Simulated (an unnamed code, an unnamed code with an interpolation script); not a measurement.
Rows from a G0W0 calculation on K2PdBr4 (P4/mmm) (unnamed code; G0W0 on LDA, plane waves, PAW; PAW set soft_1; 2×2×4 mesh, 796 empty bands, screening to 130 eV, PAW set soft_1 files), in eV. Spin-orbit coupling is left out.

| row | k | band | start | Σx | Σc at the solution | Vxc |
| --- | --- | --- | --- | --- | --- | --- |
| A | (-0.500, -0.500, 0.000) | v1 | 2.377 | -26.881 | 3.573 | -22.360 |
| B | (-0.500, -0.500, 0.000) | c1 | 3.486 | -16.774 | -2.860 | -20.763 |
| C | (-0.500, -0.500, -0.500) | c1 | 3.655 | -17.448 | -2.921 | -21.535 |
| D | (-0.500, -0.500, -0.500) | v1 | 2.261 | -29.701 | 4.085 | -24.826 |
| E | (-0.500, -0.500, -0.500) | v3 | 1.954 | -28.421 | 4.160 | -23.401 |
| F | (-0.500, -0.500, -0.500) | v2 | 2.044 | -27.774 | 3.843 | -23.049 |

**Question.** Work out each quasiparticle level and how far it moved.

The quasiparticle equation reads E = start + Σx + Σc(E) − Vxc.

| row | E (eV) | shift (eV) |
| --- | --- | --- |
| A | 1.429 | −0.947 |
| B | 4.616 | +1.130 |
| C | 4.821 | +1.166 |
| D | 1.472 | −0.789 |
| E | 1.093 | −0.861 |
| F | 1.161 | −0.882 |

The gap over the computed points goes from 1.08 eV to 3.14 eV.

Limits: not at the basis limit; no spin polarisation; d states lean on the start; no spin-orbit coupling; coarse k mesh.

Measured cost: 4 min on 8 threads of Intel Xeon at 2.60GHz (Ice Lake), shared host (unnamed code, G0W0, LDA, K2PdBr4, 7 atoms, k-mesh 2×2×4, cutoff 420 eV, 796 empty bands, screening cutoff 130 eV, contour deformation).

[Runs of the session that timed out or met a known fault of the program may be left out.]

[Hosts, paths, dates, database ids (printed as entryN), source tags and the programs' standing remarks are cut or masked in the printed files.]
